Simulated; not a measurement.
## Localised basis functions on Pnnm (COD entry) AlH3, size series (192 atoms)

Aim: test how closely localised support functions follow the reference on Pnnm (COD entry) AlH3, size series (192 atoms), and at what cost. A setting counts as converged where the r.m.s. difference of forces stays under 1 % of the r.m.s. force.

Main program and level: unnamed code; Kohn-Sham DFT, PBE, PAW (set soft_2), plane waves.

### Step 1. Starting point

The cell holds 192 atoms: 48 Al and 144 H. Cell: a = 10.761 Å, b = 14.711 Å, c = 11.550 Å, α = 90.0°, β = 90.0°, γ = 90.0°. It derives from AlH3 (Pnnm, COD entry), repeated 2×2×2. Pnnm (COD entry) AlH3 (cell 5.381, 7.356, 5.775, 90, 90, 90), 2 x 2 x 2 conventional cells; ideal positions.

Before any run, some limits are plain. The Brillouin zone is sampled at Γ only, in a cell whose shortest periodic width is 11 Å.

### Step 2. Plane-wave single point

The first run uses the default basis; a harder plane-wave run follows as the reference for the support functions.

input.yaml

```yaml
crystal:
  lattice:
    - [10.7612, 0.0, 0.0]
    - [0.0, 14.711, 0.0]
    - [0.0, 0.0, 11.5502]
  atoms:
    - { symbol: Al, position: [0.0, 0.0, 0.25] }
    - { symbol: Al, position: [0.25, 0.25, 0.0] }
    - { symbol: Al, position: [0.39371, 0.04243, 0.0] }
    - { symbol: Al, position: [0.10629, 0.45757, 0.0] }
    - { symbol: Al, position: [0.35629, 0.29243, 0.25] }
    - { symbol: Al, position: [0.14371, 0.20757, 0.25] }
    - { symbol: H, position: [0.0, 0.25, 0.25] }
    - { symbol: H, position: [0.25, 0.0, 0.0] }
    - { symbol: H, position: [0.3811, 0.03885, 0.1544] }
    - { symbol: H, position: [0.1189, 0.46115, 0.1544] }
    - { symbol: H, position: [0.3689, 0.28885, 0.0956] }
    - { symbol: H, position: [0.1311, 0.21115, 0.0956] }
    - { symbol: H, position: [0.1189, 0.46115, 0.3456] }
    - { symbol: H, position: [0.3811, 0.03885, 0.3456] }
    - { symbol: H, position: [0.1311, 0.21115, 0.4044] }
    - { symbol: H, position: [0.3689, 0.28885, 0.4044] }
    - { symbol: H, position: [0.0468, 0.0651, 0.0] }
    - { symbol: H, position: [0.4532, 0.4349, 0.0] }
    - { symbol: H, position: [0.2032, 0.3151, 0.25] }
    - { symbol: H, position: [0.2968, 0.1849, 0.25] }
    - { symbol: H, position: [0.3125, 0.13875, 0.0] }
    - { symbol: H, position: [0.1875, 0.36125, 0.0] }
    - { symbol: H, position: [0.4375, 0.38875, 0.25] }
    - { symbol: H, position: [0.0625, 0.11125, 0.25] }
    - { symbol: Al, position: [0.0, 0.0, 0.75] }
    - { symbol: Al, position: [0.25, 0.25, 0.5] }
    - { symbol: Al, position: [0.39371, 0.04243, 0.5] }
    - { symbol: Al, position: [0.10629, 0.45757, 0.5] }
    - { symbol: Al, position: [0.35629, 0.29243, 0.75] }
    - { symbol: Al, position: [0.14371, 0.20757, 0.75] }
    - { symbol: H, position: [0.0, 0.25, 0.75] }
    - { symbol: H, position: [0.25, 0.0, 0.5] }
    [... 154 atom lines left out ...]
    - { symbol: H, position: [0.7032, 0.8151, 0.75] }
    - { symbol: H, position: [0.7968, 0.6849, 0.75] }
    - { symbol: H, position: [0.8125, 0.63875, 0.5] }
    - { symbol: H, position: [0.6875, 0.86125, 0.5] }
    - { symbol: H, position: [0.9375, 0.88875, 0.75] }
    - { symbol: H, position: [0.5625, 0.61125, 0.75] }
kpoints:
  mp_grid: { grid: [1, 1, 1] }
hamiltonian:
  xc: pbe
scf:
  occupations: { method: fixed }
output:
  forces: true
  stress: true
  populations: true
  dos:
    method: { smearing: { sigma: 0.15 } }
    de: 0.1
    projected: { site_lists: { Al: [Al], H: [H] } }
  eigenvalues: true
  write_density: true
  write_potential: true
  volumetric_format: npy
```

The run is started by

```bash
$ dft run input.yaml --threads 4 --pin off --max-ram 8192MiB --backend cpu --events-out ev --progress --plain --runs-dir out
```

Numbers of over 12 decimals in the logs are rounded to 6 here.

Output:

```text
Engine: dft, aarch64-unknown-linux-gnu
Pseudopotentials: kind: paw
Pseudopotential: Al, paw, valence charge 3, recommended cutoff 420 eV (normal), Al.paw
Pseudopotential: H, paw, valence charge 1, recommended cutoff 420 eV (normal), H.paw
[... 5 lines on functional and potentials left out ...]
Crystal: 192 atoms, lattice volume = 1828.489 Å³
Basis set: ecut = 420 eV, 35725 PW (Γ), exchange–correlation on 144×200×160 points (8 copies of the dense FFT grid, shifted against one another)
Bands: 336, of which v1, the nominal top of the filled ones, is band 144 counted from 1 (143 counted from 0)
Symmetry: 64 space group operations
Space group: Pnnm (ITA 58), of the structure as read, at distance tolerance 1.2e-4 Å
k-points: 1
[... 5 lines on functional and potentials left out ...]
Initial density: superposition of atomic densities (neutral atoms: chi_scale 0, normalization atom), corrected by the library's trained network
Initial wavefunctions: pseudopotential atomic-orbital guess
Functional: x = pbe(κ = 0.804, μ = 0.219515), c = pbe(β = 0.066725)
SCF iter   1: F=—  HF=-28077.813899 eV  |F-HF|=—  |Δ(HF+E_count)|=         —  Δρ=3.75e-3  dr2=4.26e-1  ethr=1.77e-3  ⟨swp⟩=4.0  Hψ=1208  notcnv=0  defer=187
preconditioner: auto → Resta (q_TF=auto, 2.005 Å⁻¹)  ε∞=2.8  [insulator: Δε(μ)=3.140 eV  Ē_g=11.089 eV  n_scr=236 (ndim 8)  ℏωp=14.7 eV  f_vac=0.000  ε∞_Penn≈2.8]
SCF iter   2: F=—  HF=-28077.699059 eV  |F-HF|=—  |Δ(HF+E_count)|=   1.15e-1  Δρ=1.58e-3  dr2=7.54e-2  ethr=1.48e-4  ⟨swp⟩=2.0  Hψ=389  notcnv=0  defer=189
SCF iter   3: F=—  HF=-28077.685091 eV  |F-HF|=—  |Δ(HF+E_count)|=   1.40e-2  Δρ=4.07e-4  dr2=2.68e-3  ethr=2.62e-5  ⟨swp⟩=2.0  Hψ=265  notcnv=0  defer=190
SCF iter   4: F=—  HF=-28077.686475 eV  |F-HF|=—  |Δ(HF+E_count)|=   1.38e-3  Δρ=5.78e-5  dr2=7.87e-5  ethr=9.31e-7  ⟨swp⟩=2.0  Hψ=269  notcnv=0  defer=188
SCF iter   5: F=—  HF=-28077.687394 eV  |F-HF|=—  |Δ(HF+E_count)|=   9.18e-4  Δρ=1.39e-5  dr2=4.64e-6  ethr=2.73e-8  ⟨swp⟩=2.0  Hψ=294  notcnv=0  defer=186
SCF iter   6: F=—  HF=-28077.687402 eV  |F-HF|=—  |Δ(HF+E_count)|=   8.54e-6  Δρ=2.86e-6  dr2=2.31e-7  ethr=1.61e-9  ⟨swp⟩=2.0  Hψ=288  notcnv=0  defer=186
SCF iter   7: F=-28077.687403 eV  HF=-28077.687403 eV  |F-HF|=8.67e-9  |Δ(HF+E_count)|=   4.44e-7  Δρ=5.64e-7  dr2=4.84e-9  ethr=3.47e-11  ⟨swp⟩=23.0  Hψ=3995  notcnv=0
SCF 1 converged in 7 iterations: F = -28077.687403 eV  dr2 = 4.84e-9
  greatest PAW one-centre occupation: 0.392 electrons in one spin orbital (limit 2), on the Al atom at site 172 (counted from 0), in its partial waves of l = 0
SCF converged after 7 iterations
Free energy (F): -28077.687403 eV
Harris-Foulkes:  -28077.687403 eV  (|F-HF|=8.67e-9)
Internal energy: -28077.687403 eV  (E = F + TS)
E sigma→0 (E₀):  -28077.687403 eV
Fermi energy:    0.773363 eV
--- Per-component energies (eV) ---
  E_band       = -807.764852
  E_kinetic    = 3170.067081
  E_local      = -2982.283106  (includes V_loc(G=0)·N_el)
  E_nonlocal   = 677.089803
  E_hartree    = 842.595856
  E_xc         = -3223.253852
  E_vxc        = -3088.783897  (∫ρ·V_xc dr)
  E_paw        = -22507.221267  (= ΣΔE_a)
  E_vpaw       = -268.861808  (= ΣTr[D̂ρ^β])
  E_aug_tail   = -0.184437  (compensation charges beyond the density's cutoff)
  E_ewald      = -4054.497481
  E_smearing   = -0.000000  (= −TS)
  E_closure    = -0.000000  (closes the sum)
  Σ components = -28077.687403   (vs F -28077.687403, Δ=0.00e0)
--- Forces (eV/Å), atoms counted from 1 ---
  atom   1  Al    -0.00000000    -0.00000000     0.00000000
  atom   2  Al    -0.00000000    -0.00000000     0.00000000
  atom   3  Al    -0.60656572    -0.05892686     0.00000000
  atom   4  Al     0.60656572     0.05892686     0.00000000
  atom   5  Al     0.60656572    -0.05892686     0.00000000
  atom   6  Al    -0.60656572     0.05892686    -0.00000000
  atom   7  H     -0.00000000    -0.00000000     0.00000000
  atom   8  H      0.00000000    -0.00000000     0.00000000
  atom   9  H      0.59197475    -0.16340301    -0.26013549
  atom  10  H     -0.59197475     0.16340301    -0.26013549
  atom  11  H     -0.59197475    -0.16340301     0.26013549
  atom  12  H      0.59197475     0.16340301     0.26013549
  atom  13  H     -0.59197475     0.16340301     0.26013549
  atom  14  H      0.59197475    -0.16340301     0.26013549
[...]
atom 191  H     -0.09180959     0.75807414    -0.00000000
  atom 192  H      0.09180959    -0.75807414    -0.00000000
  max |Σ_I F_I| component: 3.89e-15 eV/Å
--- Stress (GPa, compression-positive) ---
       -1.337233      -0.000000       0.000000
       -0.000000       4.137507       0.000000
       -0.000000       0.000000      -2.046843
  P = ⅓ Tr σ = 0.2511 GPa (2.511 kbar)
--- Band table (eV) ---
  k-point 0: bands = ["-8.1200", "-7.6560", "-7.6560", "-7.2946", [... 320 levels ...], "11.4279", "11.4517", "11.4517", "11.4657", "11.4657", "11.5325", "11.5325", "11.6696", "11.6696", "11.6894", "11.6894", "11.7153"]
--- Löwdin populations: 192 sites ---
  site symbol       q [e]
     0     Al      2.2985
     1     Al      2.2985
     2     Al      2.2932
[...]
191      H      1.2477
  spilling = 0.012078 (of n_electrons = 288.000000)
```

Elapsed: 18 s, on 4 threads of Arm Neoverse V2, shared host; peak memory 1.9 GiB; 69 s of CPU time.

Reading the cycles: dr2 is the Hartree energy of the density residual (eV), the measure of convergence; HF is the Harris–Foulkes estimate of the energy, which meets the free energy F at convergence.

Read from the output:

| Quantity | Value |
| --- | --- |
| free energy | -28077.6874 eV |
| free energy per atom | -146.2380 eV/atom |
| SCF cycles | 7 |
| pressure | 0.2511 GPa |
| r.m.s. force component | 0.3668 eV/Å |
| longest force | 0.7636 eV/Å |
| Fermi energy | 0.7734 eV |
| gap (highest filled to lowest empty level) | 3.085 eV |
| spilling of the projection | 0.01208 |

The r.m.s. force component of 0.37 eV/Å sets the scale for the differences below.

### Step 3. Plane waves at 750 eV (750 eV)

The grid of the support functions holds more waves than the default cutoff, so they are judged against a harder plane-wave run.

input.yaml, the sections that differ from step 2:

```yaml
output:
  forces: true
  eigenvalues: true
basis:
  ecutwfc: "750 eV"
# crystal, kpoints, hamiltonian, scf: as in step 2
```

Output:

```text
[...]
Crystal: 192 atoms, lattice volume = 1828.489 Å³
Basis set: ecut = 750 eV, 85311 PW (Γ), exchange–correlation on 200×270×216 points (8 copies of the dense FFT grid, shifted against one another)
Bands: 336, of which v1, the nominal top of the filled ones, is band 144 counted from 1 (143 counted from 0)
Symmetry: 64 space group operations
[...]
k-points: 1
[...]
SCF iter   1: F=—  HF=-28078.120216 eV  |F-HF|=—  |Δ(HF+E_count)|=         —  Δρ=3.81e-3  dr2=4.28e-1  ethr=1.77e-3  ⟨swp⟩=5.0  Hψ=1209  notcnv=0  defer=187
[...]
SCF iter   3: F=—  HF=-28077.989242 eV  |F-HF|=—  |Δ(HF+E_count)|=   1.45e-2  Δρ=4.11e-4  dr2=2.66e-3  ethr=2.64e-5  ⟨swp⟩=2.0  Hψ=265  notcnv=0  defer=20
automatic band count: iteration 3 solves 166 bands in place of 336: the levels show a gap, and the empty bands left out lie too high to hold charge; the band table lists the bands solved (type scf.n_extra_bands for more)
SCF iter   4: F=—  HF=-28077.990616 eV  |F-HF|=—  |Δ(HF+E_count)|=   1.37e-3  Δρ=5.95e-5  dr2=9.33e-5  ethr=9.24e-7  ⟨swp⟩=2.0  Hψ=278  notcnv=0  defer=20
[...]
SCF iter   7: F=-28077.990337 eV  HF=-28077.990337 eV  |F-HF|=7.35e-9  |Δ(HF+E_count)|=   2.80e-7  Δρ=4.57e-7  dr2=5.03e-9  ethr=3.47e-11  ⟨swp⟩=14.0  Hψ=810  notcnv=0
SCF 1 converged in 7 iterations: F = -28077.990337 eV  dr2 = 5.03e-9
[...]
SCF converged after 7 iterations
Free energy (F): -28077.990337 eV
[...]
Internal energy: -28077.990337 eV  (E = F + TS)
E sigma→0 (E₀):  -28077.990337 eV
Fermi energy:    0.772802 eV
[...]
Σ components = -28077.990337   (vs F -28077.990337, Δ=0.00e0)
--- Forces (eV/Å), atoms counted from 1 ---
  atom   1  Al     0.00000000    -0.00000000    -0.00000000
  atom   2  Al    -0.00000000     0.00000000    -0.00000000
  atom   3  Al    -0.60649303    -0.05901313     0.00000000
  atom   4  Al     0.60649303     0.05901313     0.00000000
[...]
atom 192  H      0.09213988    -0.75739729     0.00000000
  max |Σ_I F_I| component: 3.46e-15 eV/Å
--- Band table (eV) ---
[...]
```

Run time: 17 s. Hardware: 4 threads; peak memory 4 GiB; 64 s of CPU time.

Forces differ from the reference by 0.40 meV/Å r.m.s., 0.11 % of their size, well within a tolerance of 1 %; the energy by -1.6 meV/atom.

### Step 4. Support functions medium

With localised support functions most steps grow linearly with size, though the diagonalisation grows faster unless the density matrix is cut; this run measures error and cost at this size. Besides, the program derives a nominal cutoff of 420 eV for this run, against the reference's 750.

This step: Kohn-Sham DFT, PBE, PAW (set soft_2), localised support functions (medium).

input.yaml, the sections that differ from step 3:

```yaml
scf:
  occupations: { method: fixed }
  eigensolver: { kind: { support_functions: { accuracy: medium } } }
  max_iter: 150
# crystal, kpoints, hamiltonian, output: as in step 3
# basis: removed
```

Output:

```text
Warning: scf.eigensolver.kind.support_functions: disabling space-group detection — the functions' gradient is summed over unrotated k-points, so no spatial operation reduces the k-mesh or symmetrises the density; time reversal is kept, so that k and −k are solved as one point where they differ and the mesh holds both, and exact exchange and, on two spinor components, a DFT+U term hold to it where the run has them: [...]
settings of this run that can trade accuracy for cost: scf.eigensolver.kind.support_functions [...]
[...]
Crystal: 192 atoms, lattice volume = 1828.489 Å³
Basis set: ecut = 420 eV, 35725 PW (Γ), exchange–correlation on 144×200×160 points (8 copies of the dense FFT grid, shifted against one another)
Bands: 173, of which v1, the nominal top of the filled ones, is band 144 counted from 1 (143 counted from 0)
Symmetry: 1 space group operations
k-points: 1
[...]
SCF iter   1: F=—  HF=-28066.587875 eV  |F-HF|=—  |Δ(HF+E_count)|=         —  Δρ=9.08e-2  dr2=1.23e2  ethr=1.00e-1
[...]
SCF iter   8: F=—  HF=-28078.004361 eV  |F-HF|=—  |Δ(HF+E_count)|=   8.72e-3  Δρ=1.63e-5  dr2=5.54e-6  ethr=4.29e-8  κ⁻¹=2.0e-7(r=6)
SCF iter   9: F=-28078.009582 eV  HF=-28078.009581 eV  |F-HF|=1.03e-6  |Δ(HF+E_count)|=   5.22e-3  Δρ=7.52e-6  dr2=1.34e-6  ethr=1.92e-9
SCF 1 converged in 9 iterations: F = -28078.039914 eV  dr2 = 1.34e-6
[...]
SCF converged after 9 iterations
Stability not checked: this state was not tested for a lower state beside it, because the mixer in use, unlike msr1, does not test its closes by its own steps (another_mixer; see scf.mixing.algorithm and scf.lower_state_search)
Free energy (F): -28078.039914 eV
[...]
Internal energy: -28078.039914 eV  (E = F + TS)
E sigma→0 (E₀):  -28078.039914 eV
Fermi energy:    0.773160 eV
[...]
Σ components = -28078.039914   (vs F -28078.039914, Δ=0.00e0)
--- Forces (eV/Å), atoms counted from 1 ---
  atom   1  Al    -0.00018693     0.00020056    -0.00006241
  atom   2  Al    -0.00022548     0.00022718    -0.00029397
  atom   3  Al    -0.60595354    -0.05963397    -0.00028729
  atom   4  Al     0.60601945     0.05951713    -0.00001513
[...]
atom 192  H      0.09231798    -0.75709410     0.00006164
  max |Σ_I F_I| component: 3.57e-3 eV/Å
--- Band table (eV) ---
[...]
```

The job ended after 45 s (4 threads; peak memory 2.6 GiB).

The program notes that the band table was not solved further than the SCF left it and it switched symmetry off.

Keys that differ from the reference: basis.ecutwfc removed, support_functions.accuracy = "medium" and scf.max_iter = 150.

Forces differ from the reference by 0.30 meV/Å r.m.s., 0.081 % of their size, well within a tolerance of 1 %; the energy by -0.26 meV/atom. It took 2.7 times the reference's time (shared host, so rough). The two runs also began from different starting densities, which bears on cycles and time.

### Step 5. Support functions low

With localised support functions most steps grow linearly with size, though the diagonalisation grows faster unless the density matrix is cut; this run measures error and cost at this size. Besides, the program derives a nominal cutoff of 420 eV for this run, against the reference's 750.

This step: Kohn-Sham DFT, PBE, PAW (set soft_2), localised support functions (low).

input.yaml, the sections that differ from step 4:

```yaml
scf:
  occupations: { method: fixed }
  eigensolver: { kind: { support_functions: { accuracy: low } } }
  max_iter: 150
# crystal, kpoints, hamiltonian, output: as in step 4
```

Output:

```text
[...]
Crystal: 192 atoms, lattice volume = 1828.489 Å³
Basis set: ecut = 420 eV, 35725 PW (Γ), exchange–correlation on 144×200×160 points (8 copies of the dense FFT grid, shifted against one another)
Bands: 173, of which v1, the nominal top of the filled ones, is band 144 counted from 1 (143 counted from 0)
Symmetry: 1 space group operations
k-points: 1
[...]
SCF iter   1: F=—  HF=-28066.587875 eV  |F-HF|=—  |Δ(HF+E_count)|=         —  Δρ=9.08e-2  dr2=1.23e2  ethr=1.00e-1
[...]
SCF iter   7: F=—  HF=-28077.995646 eV  |F-HF|=—  |Δ(HF+E_count)|=   1.95e-2  Δρ=6.64e-5  dr2=1.23e-4  ethr=3.16e-7  κ⁻¹=3.7e-6(r=5)
SCF iter   8: F=-28078.004367 eV  HF=-28078.004361 eV  |F-HF|=5.78e-6  |Δ(HF+E_count)|=   8.72e-3  Δρ=1.63e-5  dr2=5.54e-6  ethr=4.29e-8
SCF 1 converged in 8 iterations: F = -28078.039904 eV  dr2 = 5.54e-6
[...]
SCF converged after 8 iterations
[...]
Free energy (F): -28078.039904 eV
[...]
Internal energy: -28078.039904 eV  (E = F + TS)
E sigma→0 (E₀):  -28078.039904 eV
Fermi energy:    0.773431 eV
[...]
Σ components = -28078.039904   (vs F -28078.039904, Δ=0.00e0)
--- Forces (eV/Å), atoms counted from 1 ---
  atom   1  Al    -0.00021955     0.00021048    -0.00007318
  atom   2  Al    -0.00040880     0.00024603    -0.00028560
  atom   3  Al    -0.60570091    -0.05999831    -0.00037542
  atom   4  Al     0.60584266     0.05982148     0.00004888
[...]
atom 192  H      0.09224272    -0.75719724     0.00007152
  max |Σ_I F_I| component: 4.42e-3 eV/Å
--- Band table (eV) ---
[...]
```

It took 41 s on 4 threads; peak memory 2.6 GiB; 2.6 min of CPU time.

Keys that differ from the reference: basis.ecutwfc removed, support_functions.accuracy = "low" and scf.max_iter = 150.

Forces differ from the reference by 0.41 meV/Å r.m.s., 0.11 % of their size, well within a tolerance of 1 %; the energy by -0.26 meV/atom. It took 2.4 times the reference's time (shared host, so rough). The two runs also began from different starting densities, which bears on cycles and time.

### Step 6. Support functions high

With localised support functions most steps grow linearly with size, though the diagonalisation grows faster unless the density matrix is cut; this run measures error and cost at this size. Besides, the program derives a nominal cutoff of 420 eV for this run, against the reference's 750.

This step: Kohn-Sham DFT, PBE, PAW (set soft_2), localised support functions (high).

input.yaml, the sections that differ from step 5:

```yaml
scf:
  occupations: { method: fixed }
  eigensolver: { kind: { support_functions: { accuracy: high } } }
  max_iter: 150
# crystal, kpoints, hamiltonian, output: as in step 5
```

Output:

```text
[...]
Crystal: 192 atoms, lattice volume = 1828.489 Å³
Basis set: ecut = 420 eV, 35725 PW (Γ), exchange–correlation on 150×240×160 points (8 copies of the dense FFT grid, shifted against one another)
Bands: 173, of which v1, the nominal top of the filled ones, is band 144 counted from 1 (143 counted from 0)
Symmetry: 1 space group operations
k-points: 1
[...]
SCF iter   1: F=—  HF=-28066.381974 eV  |F-HF|=—  |Δ(HF+E_count)|=         —  Δρ=9.09e-2  dr2=1.22e2  ethr=1.00e-1
[...]
SCF iter  12: F=—  HF=-28078.039290 eV  |F-HF|=—  |Δ(HF+E_count)|=   2.93e-4  Δρ=8.66e-7  dr2=2.17e-8  ethr=2.02e-11  κ⁻¹=6.8e-10(r=7)
SCF iter  13: F=-28078.039365 eV  HF=-28078.039365 eV  |F-HF|=2.88e-9  |Δ(HF+E_count)|=   7.50e-5  Δρ=6.75e-7  dr2=1.15e-8  ethr=7.53e-12
SCF 1 converged in 13 iterations: F = -28078.040828 eV  dr2 = 1.15e-8
[...]
SCF converged after 13 iterations
[...]
Free energy (F): -28078.040828 eV
[...]
Internal energy: -28078.040828 eV  (E = F + TS)
E sigma→0 (E₀):  -28078.040828 eV
Fermi energy:    0.772659 eV
[...]
Σ components = -28078.040828   (vs F -28078.040828, Δ=0.00e0)
--- Forces (eV/Å), atoms counted from 1 ---
  atom   1  Al     0.00002752     0.00000623     0.00000266
  atom   2  Al    -0.00002567     0.00001834    -0.00000895
  atom   3  Al    -0.60653454    -0.05908544    -0.00000670
  atom   4  Al     0.60654007     0.05908997    -0.00000680
[...]
atom 192  H      0.09223518    -0.75729768     0.00000546
  max |Σ_I F_I| component: 4.36e-4 eV/Å
--- Band table (eV) ---
[...]
```

Elapsed: 2.6 min, on 4 threads; peak memory 4.9 GiB.

Keys that differ from the reference: basis.ecutwfc removed, support_functions.accuracy = "high" and scf.max_iter = 150.

Forces differ from the reference by 0.074 meV/Å r.m.s., 0.020 % of their size, well within a tolerance of 1 %; the energy by -0.26 meV/atom. It took 9.2 times the reference's time (shared host, so rough). The two runs also began from different starting densities, which bears on cycles and time.

(Part 1 of 3 ends here.)

[Logs are printed without paths, hosts, clocks, repeated set-up lines and the standing remarks that a program may print on its own settings, such as how far it seeks lower states.]

[Hosts, paths, dates, database ids (printed as entryN), source tags and the programs' standing remarks are cut or masked in the printed files.]
